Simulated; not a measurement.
# Screening in FeSi2 (Cmce), part 2 of 2

How strongly does FeSi2 (Cmce) screen? Routes: perturbation theory, a sum over states and the RPA step of G0W0.

Linear response on r2SCAN, plane waves, PAW. Known limits of the many-body steps: not at the basis limit; no spin polarisation; d states lean on the start; coarse k mesh.

So far. Step 2 (Response to a homogeneous field): One over ε∞ averages 0.05, well under the quarter of exact exchange in PBE0, which by this rule of thumb may open the gap too far. Step 3 (Independent-particle spectrum): The sum gives ε∞ = 20.64, 21.89 and 22.01 without local fields.

In doubt: one-shot GW on d or f shells is unsure (step 4), so the values of those runs are not to be relied on.

## (4) RPA screening from the G0W0 run

G0W0 replaces the xc potential by the self-energy, built once from these orbitals. Only a window of levels is corrected, while the sums run over the empty bands that the input names.

This step: G0W0 on r2SCAN, plane waves, PAW.

The input, input.yaml:

```yaml
crystal:
  lattice:
    - [4.9315, -3.8955, 0.0]
    - [4.9315, 3.8955, 0.0]
    - [0.0, 0.0, 7.833]
  atoms:
    - { symbol: Fe, position: [0.1914, 0.8086, 0.1851] }
    - { symbol: Fe, position: [0.3086, 0.6914, 0.6851] }
    - { symbol: Fe, position: [0.8086, 0.1914, 0.8149] }
    - { symbol: Fe, position: [0.6914, 0.3086, 0.3149] }
    - { symbol: Fe, position: [0.2146, 0.2146, 0.0] }
    - { symbol: Fe, position: [0.2854, 0.2854, 0.5] }
    - { symbol: Fe, position: [0.7854, 0.7854, 0.0] }
    - { symbol: Fe, position: [0.7146, 0.7146, 0.5] }
    - { symbol: Si, position: [0.3277, 0.4177, 0.2261] }
    - { symbol: Si, position: [0.1723, 0.0823, 0.7261] }
    - { symbol: Si, position: [0.4177, 0.3277, 0.7739] }
    - { symbol: Si, position: [0.0823, 0.1723, 0.2739] }
    - { symbol: Si, position: [0.6723, 0.5823, 0.7739] }
    - { symbol: Si, position: [0.8277, 0.9177, 0.2739] }
    - { symbol: Si, position: [0.5823, 0.6723, 0.2261] }
    - { symbol: Si, position: [0.9177, 0.8277, 0.7261] }
    - { symbol: Si, position: [0.8536, 0.4028, 0.0512] }
    - { symbol: Si, position: [0.6464, 0.0972, 0.5512] }
    - { symbol: Si, position: [0.4028, 0.8536, 0.9488] }
    - { symbol: Si, position: [0.0972, 0.6464, 0.4488] }
    - { symbol: Si, position: [0.1464, 0.5972, 0.9488] }
    - { symbol: Si, position: [0.3536, 0.9028, 0.4488] }
    - { symbol: Si, position: [0.5972, 0.1464, 0.0512] }
    - { symbol: Si, position: [0.9028, 0.3536, 0.5512] }
kpoints:
  mp_grid: { grid: [2, 2, 2] }
hamiltonian:
  xc: r2scan
scf:
  occupations: { method: fixed }
gw:
  n_empty_bands: 898
  ecut_chi: 120.0
  qp_bands: [v4, c4]
  qp_kpoints: band_edges
  screening: { model: contour_deformation }
```

The run is started by

```
> dft run input.yaml --threads 24 --pin off --max-ram 82944MiB --backend cuda --events-out ev --progress --plain --runs-dir out --devices 1 --max-vram 78GiB
```

Numbers of over 12 decimals in the logs are rounded to 6 here.

What it wrote:

```text
GPUs: using 1 of 1 available (devices: 1).
[...]
Crystal: 24 atoms, lattice volume = 300.954 Å³
Basis set: ecut = 500 eV, 7647 PW (Γ), exchange–correlation on 192×192×240 points (64 copies of the dense FFT grid, shifted against one another)
Bands: 120, of which v1, the nominal top of the filled ones, is band 96 counted from 1 (95 counted from 0)
Symmetry: 8 space group operations
[...]
k-points: 6 of 8
[...]
5    95     12.8700   -33.7068     5.3630   -29.2276  0.6630    13.7355    13.7537  root *
     5    96     12.8700   -33.7068     5.3630   -29.2276  0.6630    13.7355    13.7537  root *
     5    97     14.3639   -23.4565    -3.5523   -27.8330  0.6904    15.2054    15.1881  root *
     5    98     14.3639   -23.4565    -3.5523   -27.8330  0.6904    15.2054    15.1881  root *
     5    99     14.5163   -22.9902    -3.0326   -26.8031  0.7009    15.3099    15.2965  root *
     5   100     14.5163   -22.9902    -3.0326   -26.8031  0.7009    15.3099    15.2965  root *
[key lines of the parts left out:]
SCF converged after 11 iterations
```

Elapsed: 12 s, on 1 × NVIDIA GB200 (shared by 2 runs) with 24 threads of Arm Neoverse V2, shared host; peak memory 3.7 GiB; 37 s of CPU time.

This step gave:

| Item | Value |
| --- | --- |
| bands summed | 994 |
| RPA ε∞ on this mesh (eigenvalues) | 20.84, 21.58, 21.70 |
| plane waves in the screening matrix | 887 |
| G0W0 gap on the mesh | 1.184 eV |
| k of the valence top | -0.5, -0.5, 0 |
| k of the conduction bottom | 0, 0, 0 |
| starting gap on the mesh | 0.9668 eV |
| least direct G0W0 gap on the computed points | 1.326 eV |

The gap on the mesh goes from 0.97 eV to 1.18 eV, a correction of +0.22 eV, though a band edge has moved to another state.

Mean over the mesh in bins of 0.25 1/Å. Static inverse dielectric function, diagonal against length of q+G:

```
length of q+G (Å⁻¹)  static inverse dielectric function, diagonal
               0.48                                        0.0939
               0.71                                         0.140
               1.03                                         0.223
               1.29                                         0.293
               1.55                                         0.367
               1.74                                         0.417
               2.02                                         0.494
               2.27                                         0.556
               2.53                                         0.616
               2.77                                         0.666
               3.01                                         0.710
               3.25                                         0.750
               3.52                                         0.791
               3.76                                         0.825
               4.02                                         0.857
               4.25                                         0.881
               4.51                                         0.905
               4.76                                         0.924
               5.00                                         0.938
               5.25                                         0.950
               5.50                                         0.960
```

## (5) The values together

Times are wall times on 1 × NVIDIA GB200 (shared by 2 runs) with 24 threads of Arm Neoverse V2, shared host, good to a factor of about two.

```
                                          method                            mesh  ε∞, low  middle   high   mean  time
perturbation theory (local fields and xc kernel)  4×4×4 (response on 800 points)    20.28   21.69  21.70  21.22  60 s
               sum over states (no local fields)                           4×4×4    20.64   21.89  22.01  21.51  18 s
           RPA with local fields, on the GW mesh                           2×2×2    20.84   21.58  21.70  21.37  12 s
```

## (6) What came out

* perturbation theory (local fields and xc kernel): 20.28, 21.69, 21.70
* sum over states (no local fields): 20.64, 21.89, 22.01
* RPA with local fields, on the GW mesh: 20.84, 21.58, 21.70

**Reading.** Mean Born effective charge: Fe1 -6.47, Fe5 -6.75, Si9 3.26, Si17 3.35 e. Distinct peaks of the ε₂ (xx) stand at 1.7 and 5.6 eV; the one at 5.6 eV is strongest. The loss function (xx) has its highest peak at 22.2 eV. The sum without local fields gives 21.51 in the mean against 21.22 by perturbation theory; local fields lower ε∞ and the xc kernel gives part of it back, though the sum also carries the error of its own mesh. The RPA values on the 2×2×2 mesh average 1.01 times those of perturbation theory (means 21.37 and 21.22). Without the xc kernel RPA should lie a little lower; here the means agree. r2SCAN usually puts the gap too low, which tends to raise ε∞. Ions are clamped, so the lattice part of the static constant is not in these numbers.

[Paths, hosts, dates, memory and timing lines, banners, echoed tables and standing remarks are left out of the program output.]

[Logs are printed without paths, hosts, clocks, repeated set-up lines and the standing remarks that a program may print on its own settings, such as how far it seeks lower states.]

[Runs of the session that timed out or met a known fault of the program may be left out.]

[Cells called generated may have been cut or substituted from an entry of the Crystallography Open Database or the Materials Project.]

[Hosts, paths, dates, database ids (printed as entryN), source tags and the programs' standing remarks are cut or masked in the printed files.]
